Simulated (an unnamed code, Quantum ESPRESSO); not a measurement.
# K2Se (Fm-3m): what goes wrong in a phonon run

What do faulty inputs do to a phonon run on K2Se (Fm-3m)?

Calculated with Quantum ESPRESSO 7.5; DFT LDA, scalar-relativistic, plane waves, PseudoDojo norm-conserving pseudopotentials.

## (1) Starting point

The structure is cubic, space group Fm-3m (No. 225). Conventional cell: a = 7.451 Å, b = 7.451 Å, c = 7.451 Å, α = 90.00°, β = 90.00°, γ = 90.00°. Nearest to K lie 4 Se at 3.23 Å. Nearest to Se lie 8 K at 3.23 Å. Farther neighbours and most contacts between anions are not listed.

## (2) Self-consistent run for the response

Perturbation theory inherits every error of the wavefunctions, so the threshold is set near the limit of the arithmetic. With a gap, occupations are fixed, which also allows the response to an electric field.

Input file scf.in:

```
 &control
    calculation='scf',
    prefix='x',
    outdir='./tmp',
    pseudo_dir='./pseudo',
    tprnfor=.true.,
    tstress=.true.,
 /
 &system
    ibrav=0,
    nat=3,
    ntyp=2,
    ecutwfc=78.0,
    occupations='fixed',
    nbnd=19,
 /
 &electrons
    conv_thr=1.0d-12,
    mixing_beta=0.7,
    electron_maxstep=100,
 /
ATOMIC_SPECIES
 K      39.0983  K.upf
 Se     78.9710  Se.upf
CELL_PARAMETERS angstrom
    -3.725547025    0.000000000    3.725547025
     0.000000000    3.725547025    3.725547025
    -3.725547025    3.725547025    0.000000000
ATOMIC_POSITIONS crystal
 K      0.750000000   0.750000000   0.750000000
 K      0.250000000   0.250000000   0.250000000
 Se     0.000000000   0.000000000   0.000000000
K_POINTS automatic
 6 6 6 0 0 0
```

Started as:

```bash
$ OMP_NUM_THREADS=1 mpirun -n 4 pw.x -nk 4 -in scf.in > scf.out
```

The program printed:

```text
[banners, grids, parts of the stress and lines that vanish by symmetry left out]
Program PWSCF v.7.5
     Message from routine setup:
     using ibrav=0 with symmetry is DISCOURAGED, use correct ibrav instead
[...]
kinetic-energy cutoff     =      78.0000  Ry
     charge density cutoff     =     312.0000  Ry
     scf convergence threshold =      1.0E-12
[...]
Exchange-correlation= SLA  PW   NOGX NOGC
                           (   1   4   0   0   0   0   0)
[...]
48 Sym. Ops., with inversion, found
[...]
number of k points=    16
[...]
End of self-consistent calculation
[...]
highest occupied, lowest unoccupied level (ev):     3.3214    5.3968
!    total energy              =    -362.29578431 Ry
[...]
convergence has been achieved in  13 iterations
[...]
atom    1 type  1   force =    -0.00000000    0.00000000   -0.00000000
     atom    2 type  1   force =    -0.00000000   -0.00000000    0.00000000
     atom    3 type  2   force =    -0.00000000   -0.00000000    0.00000000
     Total force =     0.000000     Total SCF correction =     0.000000
[...]
total   stress  (Ry/bohr**3)                   (kbar)     P=       -1.23
[...]
XML data file, charge density, pseudopotentials, collected wavefunctions

   JOB DONE.
```

Wall time 18 s (4 MPI ranks of Arm Neoverse V1, shared host).

Numbers from this step:

```yaml
volume_per_atom: 34.47 Å³
pressure: -0.123 GPa
gap_on_the_k_mesh: 2.075 eV
```

The cell stands at -0.12 GPa, close enough for phonons.

## (3) Zone-centre response

At q = 0 one unit cell holds all displacements; symmetry groups them into irreducible representations that are solved one by one. The response to a field gives ε∞ and the Born charges, which polar modes need.

Input file ph.in:

```
phonons
 &inputph
    prefix='x',
    outdir='./tmp',
    fildyn='g.dyn',
    tr2_ph=1.0d-18,
    epsil=.true.,
 /
0.000000000 0.000000000 0.000000000
```

Started as:

```bash
$ OMP_NUM_THREADS=1 mpirun -n 4 ph.x -nk 4 -in ph.in > ph.out
```

The program printed:

```text
[banners, grids, parts of the stress and lines that vanish by symmetry left out]
[banner, memory and clock lines left out]
Program PHONON v.7.5

     ./tmp/x.save/

     IMPORTANT: XC functional enforced from input :
     Exchange-correlation= PW
                           (   1   4   0   0   0   0   0)
     Any further DFT definition will be discarded
     Please, verify this is what you really want

     G-vector sticks info

     Reading collected, re-writing distributed wavefunctions in ./tmp/

     Number and degeneracy of irreps per q-point
       N         xq(1)         xq(2)         xq(3)   N irreps
       1   0.000000000   0.000000000   0.000000000       3
        3   3   3

     Calculation of q =    0.0000000   0.0000000   0.0000000

     phonons

     bravais-lattice index     =            0
     lattice parameter (alat)  =       9.9564  a.u.
     unit-cell volume          =     697.9057 (a.u.)^3
     number of atoms/cell      =            3
     number of atomic types    =            2
     kinetic-energy cut-off    =      78.0000  Ry
     charge density cut-off    =     312.0000  Ry
     convergence threshold     =      1.0E-18
     beta                      =       0.7000
     number of iterations used =            4
     Exchange-correlation= PW
                           (   1   4   0   0   0   0   0)

     celldm(1)=    9.95644  celldm(2)=    0.00000  celldm(3)=    0.00000
     celldm(4)=    0.00000  celldm(5)=    0.00000  celldm(6)=    0.00000

     crystal axes: (cart. coord. in units of alat)
               a(1) = ( -0.7071  0.0000  0.7071 )
               a(2) = (  0.0000  0.7071  0.7071 )
               a(3) = ( -0.7071  0.7071  0.0000 )

     reciprocal axes: (cart. coord. in units 2 pi/alat)
               b(1) = ( -0.7071 -0.7071  0.7071 )
               b(2) = (  0.7071  0.7071  0.7071 )
               b(3) = ( -0.7071  0.7071 -0.7071 )

     Atoms inside the unit cell:

     Cartesian axes

     site n.  atom      mass           positions (alat units)
        1  K      39.0983   tau(    1) = (   -1.06066    1.06066    1.06066  )
        2  K      39.0983   tau(    2) = (   -0.35355    0.35355    0.35355  )
        3  Se     78.9710   tau(    3) = (    0.00000    0.00000    0.00000  )

     Computing dynamical matrix for
                    q = (   0.0000000   0.0000000   0.0000000 )

     49 Sym.Ops. (with q -> -q+G )

     G cutoff =  783.4345  (  64767 G-vectors)     FFT grid: ( 60, 60, 60)
     number of k points=    16
                       cart. coord. in units 2pi/alat
        k(    1) = (   0.0000000   0.0000000   0.0000000), wk =   0.0092593
        k(    2) = (  -0.1178511   0.1178511  -0.1178511), wk =   0.0740741
        k(    3) = (  -0.2357023   0.2357023  -0.2357023), wk =   0.0740741
        [... further k-points left out ...]

     PseudoPot. # 1 for K  read from file:
     ./pseudo/K.upf
     Pseudo is Norm-conserving + core correction, Zval =  9.0
     Using radial grid of 2170 points,  6 beta functions with:
                l(1) =   0
                l(2) =   0
                l(3) =   1
                l(4) =   1
                l(5) =   2
                l(6) =   2

     PseudoPot. # 2 for Se read from file:
     ./pseudo/Se.upf
     Pseudo is Norm-conserving + core correction, Zval = 16.0
     Using radial grid of 1198 points,  6 beta functions with:
                l(1) =   0
                l(2) =   0
                l(3) =   1
                l(4) =   1
                l(5) =   2
                l(6) =   2

     Mode symmetry, O_h (m-3m)  point group:

     Electric field:
     Dielectric constant
     Born effective charges as d Force / d E

     Atomic displacements:
     There are    3 irreducible representations

     Representation     1      3 modes -  To be done

     Representation     2      3 modes -  To be done

     Representation     3      3 modes -  To be done

     Alpha used in Ewald sum =   2.8000

     Electric Fields Calculation

      thresh= 1.000E-02 alpha_mix =  0.700 |ddv_scf|^2 =  1.307E-07

      thresh= 3.615E-05 alpha_mix =  0.700 |ddv_scf|^2 =  2.066E-08

      thresh= 1.437E-05 alpha_mix =  0.700 |ddv_scf|^2 =  3.378E-10

      thresh= 1.838E-06 alpha_mix =  0.700 |ddv_scf|^2 =  1.657E-11

      thresh= 4.070E-07 alpha_mix =  0.700 |ddv_scf|^2 =  1.384E-12

      thresh= 1.176E-07 alpha_mix =  0.700 |ddv_scf|^2 =  1.033E-14

      thresh= 1.016E-08 alpha_mix =  0.700 |ddv_scf|^2 =  5.064E-16

      thresh= 2.250E-09 alpha_mix =  0.700 |ddv_scf|^2 =  1.448E-18

      thresh= 1.203E-10 alpha_mix =  0.700 |ddv_scf|^2 =  1.201E-19

     End of electric fields calculation

          Dielectric constant in cartesian axis

          (       3.441310501      -0.000000000      -0.000000000 )
          (       0.000000000       3.441310501      -0.000000000 )
          (      -0.000000000       0.000000000       3.441310501 )

          Effective charges (d Force / dE) in cartesian axis without acoustic sum rule applied (asr)

           atom    1  K     Mean Z*:        0.93005
      Ex  (        0.93005        0.00000       -0.00000 )
      Ey  (        0.00000        0.93005        0.00000 )
      Ez  (       -0.00000        0.00000        0.93005 )
           atom    2  K     Mean Z*:        0.93005
      Ex  (        0.93005       -0.00000       -0.00000 )
      Ey  (       -0.00000        0.93005        0.00000 )
      Ez  (       -0.00000        0.00000        0.93005 )
           atom    3  Se    Mean Z*:       -1.86197
      Ex  (       -1.86197        0.00000        0.00000 )
      Ey  (        0.00000       -1.86197        0.00000 )
      Ez  (       -0.00000        0.00000       -1.86197 )

          Effective charges Sum: Mean:       -0.00188
             -0.00188        0.00000       -0.00000
              0.00000       -0.00188        0.00000
             -0.00000        0.00000       -0.00188

          Effective charges (d Force / dE) in cartesian axis with asr applied:
           atom    1  K     Mean Z*:        0.93067
      E*x (        0.93067        0.00000       -0.00000 )
      E*y (        0.00000        0.93067        0.00000 )
      E*z (        0.00000        0.00000        0.93067 )
           atom    2  K     Mean Z*:        0.93067
      E*x (        0.93067       -0.00000       -0.00000 )
      E*y (       -0.00000        0.93067       -0.00000 )
      E*z (       -0.00000       -0.00000        0.93067 )
           atom    3  Se    Mean Z*:       -1.86134
      E*x (       -1.86134        0.00000        0.00000 )
      E*y (        0.00000       -1.86134       -0.00000 )
      E*z (        0.00000       -0.00000       -1.86134 )

     Representation #   1 modes #   1   2   3

     Self-consistent Calculation

      thresh= 1.000E-02 alpha_mix =  0.700 |ddv_scf|^2 =  2.217E-07

      thresh= 4.708E-05 alpha_mix =  0.700 |ddv_scf|^2 =  4.404E-08

      thresh= 2.099E-05 alpha_mix =  0.700 |ddv_scf|^2 =  2.157E-10

      thresh= 1.469E-06 alpha_mix =  0.700 |ddv_scf|^2 =  1.393E-12

      thresh= 1.180E-07 alpha_mix =  0.700 |ddv_scf|^2 =  9.366E-15

[...]
End of self-consistent calculation

     Convergence has been achieved

     Representation #   2 modes #   4   5   6

     Self-consistent Calculation

[...]
End of self-consistent calculation

     Convergence has been achieved

     Representation #   3 modes #   7   8   9

     Self-consistent Calculation

[...]
thresh= 3.501E-05 alpha_mix =  0.700 |ddv_scf|^2 =  2.255E-08

      thresh= 1.502E-05 alpha_mix =  0.700 |ddv_scf|^2 =  2.926E-10

      thresh= 1.711E-06 alpha_mix =  0.700 |ddv_scf|^2 =  1.781E-11

      thresh= 4.221E-07 alpha_mix =  0.700 |ddv_scf|^2 =  9.386E-14

      thresh= 3.064E-08 alpha_mix =  0.700 |ddv_scf|^2 =  3.238E-16

      thresh= 1.799E-09 alpha_mix =  0.700 |ddv_scf|^2 =  9.402E-18

      thresh= 3.066E-10 alpha_mix =  0.700 |ddv_scf|^2 =  4.766E-20

     End of self-consistent calculation

     Convergence has been achieved

     Number of q in the star =    1
     List of q in the star:
          1   0.000000000   0.000000000   0.000000000

          Dielectric constant in cartesian axis

          (       3.441310501      -0.000000000      -0.000000000 )
          (       0.000000000       3.441310501      -0.000000000 )
          (      -0.000000000       0.000000000       3.441310501 )

          Effective charges (d Force / dE) in cartesian axis without acoustic sum rule applied (asr)

           atom    1  K     Mean Z*:        0.93005
      Ex  (        0.93005        0.00000       -0.00000 )
      Ey  (        0.00000        0.93005        0.00000 )
      Ez  (       -0.00000        0.00000        0.93005 )
           atom    2  K     Mean Z*:        0.93005
      Ex  (        0.93005       -0.00000       -0.00000 )
      Ey  (       -0.00000        0.93005        0.00000 )
      Ez  (       -0.00000        0.00000        0.93005 )
           atom    3  Se    Mean Z*:       -1.86197
      Ex  (       -1.86197        0.00000        0.00000 )
      Ey  (        0.00000       -1.86197        0.00000 )
      Ez  (       -0.00000        0.00000       -1.86197 )

          Effective charges Sum: Mean:       -0.00188
             -0.00188        0.00000       -0.00000
              0.00000       -0.00188        0.00000
             -0.00000        0.00000       -0.00188

          Effective charges (d Force / dE) in cartesian axis with asr applied:
           atom    1  K     Mean Z*:        0.93067
      E*x (        0.93067        0.00000       -0.00000 )
      E*y (        0.00000        0.93067        0.00000 )
      E*z (        0.00000        0.00000        0.93067 )
           atom    2  K     Mean Z*:        0.93067
      E*x (        0.93067       -0.00000       -0.00000 )
      E*y (       -0.00000        0.93067       -0.00000 )
      E*z (       -0.00000       -0.00000        0.93067 )
           atom    3  Se    Mean Z*:       -1.86134
      E*x (       -1.86134        0.00000        0.00000 )
      E*y (        0.00000       -1.86134       -0.00000 )
      E*z (        0.00000       -0.00000       -1.86134 )

     Diagonalizing the dynamical matrix

     q = (    0.000000000   0.000000000   0.000000000 )

 **************************************************************************
     freq (    1) =      -0.078532 [THz] =      -2.619533 [cm-1]
     freq (    2) =      -0.078532 [THz] =      -2.619533 [cm-1]
     freq (    3) =      -0.078532 [THz] =      -2.619533 [cm-1]
     freq (    4) =       3.819795 [THz] =     127.414661 [cm-1]
     freq (    5) =       3.819795 [THz] =     127.414661 [cm-1]
     freq (    6) =       3.819795 [THz] =     127.414661 [cm-1]
     freq (    7) =       4.000865 [THz] =     133.454498 [cm-1]
     freq (    8) =       4.000865 [THz] =     133.454498 [cm-1]
     freq (    9) =       4.000865 [THz] =     133.454498 [cm-1]
 **************************************************************************

     Mode symmetry, O_h (m-3m)  point group:

     freq (   1-   3) =         -2.6  [cm-1]   --> T_1u G_15  G_4- I
     freq (   4-   6) =        127.4  [cm-1]   --> T_2g G_25' G_5+ R
     freq (   7-   9) =        133.5  [cm-1]   --> T_1u G_15  G_4- I
```

Elapsed: 8.6 min, on 4 MPI ranks.

Numbers from this step:

* miss of the charge sum rule: 0.001870 e
* largest acoustic frequency at the zone centre before the sum rule: -2.62 cm⁻¹
* highest optical zone-centre mode (no LO-TO term): 133.4 cm⁻¹
* lowest optical zone-centre mode: 127.4 cm⁻¹
* mean high-frequency dielectric constant: 3.441
* largest Born charge in size (third of the trace): 1.862 e

Optical modes; normalised displacements of the dynamical-matrix file. Modes at Γ, with each element's share of the kinetic energy:

```csv
mode,frequency (cm⁻¹),symmetry,K %,Se %
1,127.4,T2g,100,0
2,127.4,T2g,100,0
3,127.4,T2g,100,0
4,133.5,T1u,50,50
5,133.5,T1u,50,50
6,133.5,T1u,50,50
```

Displacements in mode 2 (127.4 cm⁻¹), the largest set to 1:
```
K1  -0.18  1.00 -0.06
K2   0.18 -1.00  0.06
Se3  0.00  0.00  0.00
```

Displacements in mode 6 (133.5 cm⁻¹), the largest set to 1:
```
K1  -0.53 -0.22  1.00
K2  -0.53 -0.22  1.00
Se3  0.53  0.21 -0.99
```

Born charge (rows field, columns displacement), before the sum rule (e), principal values of the symmetric part by kind of site:

```csv
atom,atoms with these values,low,middle,high,mean
K1,2,0.93,0.93,0.93,0.93
Se3,1,-1.86,-1.86,-1.86,-1.86
```

In full for Se3:

```
-1.86  0.00  0.00
 0.00 -1.86  0.00
 0.00  0.00 -1.86
```

High-frequency dielectric tensor:

```
3.44 0.00 0.00
0.00 3.44 0.00
0.00 0.00 3.44
```

The acoustic modes at Γ come out as far as 2.6 cm⁻¹ from zero, where they should vanish, a small numerical error; the Born charges miss their sum rule by 0.0019 e, which is good.

## (4) Self-consistent run for the response: the stress asked of a hybrid functional under k-point pools

A fault is put into the input on purpose.

Edit scf.in of step 2 so:

```diff
@@ -13,2 +13,3 @@
     ecutwfc=78.0,
+    input_dft='pbe0',
     occupations='fixed',
@@ -17,5 +18,5 @@
  &electrons
-    conv_thr=1.0d-12,
+    conv_thr=1.0d-10,
     mixing_beta=0.7,
-    electron_maxstep=100,
+    electron_maxstep=60,
  /
@@ -33,2 +34,2 @@
 K_POINTS automatic
- 6 6 6 0 0 0
+ 2 2 2 0 0 0
```

Started as:

```bash
$ OMP_NUM_THREADS=1 mpirun -n 4 pw.x -nk 2 -in scf.in > scf.out
```

The program printed:

```text
[banner, memory and clock lines left out]
Program PWSCF v.7.5

     IMPORTANT: XC functional enforced from input :
     Exchange-correlation= PBE0
                           (   6   4   8   4   0   0   0)
     EXX-fraction              =        0.25
     Any further DFT definition will be discarded
     Please, verify this is what you really want

     Message from routine setup :
     BEWARE: nonlinear core correction is not consistent with hybrid XC
     Message from routine setup:
     using ibrav=0 with symmetry is DISCOURAGED, use correct ibrav instead

 %%%%%%%%%%%%%%%%%%%%%%%%%%%%%%%%%%%%%%%%%%%%%%%%%%%%%%%%%%%%%%%%%%%%%%%%%%%%%%
     Error in routine setup (1):
     stress for hybrid functionals not available with pools
 %%%%%%%%%%%%%%%%%%%%%%%%%%%%%%%%%%%%%%%%%%%%%%%%%%%%%%%%%%%%%%%%%%%%%%%%%%%%%%

     stopping ...
[abort message of the MPI launcher left out]
[abort message of the MPI launcher left out]

```

It took 0.55 s on 4 MPI ranks.

The program refused the input: “Error in routine setup (1): stress for hybrid functionals not available with pools”.

The fault: the stress asked of a hybrid functional under k-point pools.

Without stress or pools pw.x would run, but ph.x has no response for exact exchange either; displaced cells are the way.

## (5) Ground state: one k-point

A fault is put into the input on purpose.

Edit scf.in of step 4 so:

```diff
@@ -13,3 +13,2 @@
     ecutwfc=78.0,
-    input_dft='pbe0',
     occupations='fixed',
@@ -34,2 +33,2 @@
 K_POINTS automatic
- 2 2 2 0 0 0
+ 1 1 1 0 0 0
```

Started as:

```bash
$ OMP_NUM_THREADS=1 mpirun -n 4 pw.x -nk 1 -in scf.in > scf.out
```

The program printed:

```text
[banners, grids, parts of the stress and lines that vanish by symmetry left out]
[banner, memory and clock lines left out]
Program PWSCF v.7.5

[...]
kinetic-energy cutoff     =      78.0000  Ry
     charge density cutoff     =     312.0000  Ry
     scf convergence threshold =      1.0E-10
[...]
Exchange-correlation= SLA  PW   NOGX NOGC
                           (   1   4   0   0   0   0   0)
[...]
48 Sym. Ops., with inversion, found
[...]
number of k points=     1
[...]
End of self-consistent calculation
[...]
highest occupied, lowest unoccupied level (ev):     3.3351    5.5259
!    total energy              =    -362.26281794 Ry
[...]
convergence has been achieved in  13 iterations
[...]
atom    1 type  1   force =     0.00000000    0.00000000   -0.00000000
     atom    2 type  1   force =    -0.00000000   -0.00000000    0.00000000
     atom    3 type  2   force =     0.00000000   -0.00000000    0.00000000
     Total force =     0.000000     Total SCF correction =     0.000000
[...]
total   stress  (Ry/bohr**3)                   (kbar)     P=      -52.07
[...]
XML data file, charge density, pseudopotentials, collected wavefunctions
```

The job ended after 2.1 s (4 MPI ranks; 8.1 s of CPU time).

The program raised no error, yet the settings are not those of a careful run.

The fault: one k-point; the pressure is -5.207 GPa against -0.123 GPa in the sound run.

One point can't stand for the zone of a small cell; the mesh has to be converged.

[end of part 1 of 2]

[Host names and launcher messages were left out of these logs when they were recorded.]

[Logs are printed without paths, hosts, clocks, repeated set-up lines and the standing remarks that a program may print on its own settings, such as how far it seeks lower states.]

[Hosts, paths, dates, database ids (printed as entryN), source tags and the programs' standing remarks are cut or masked in the printed files.]
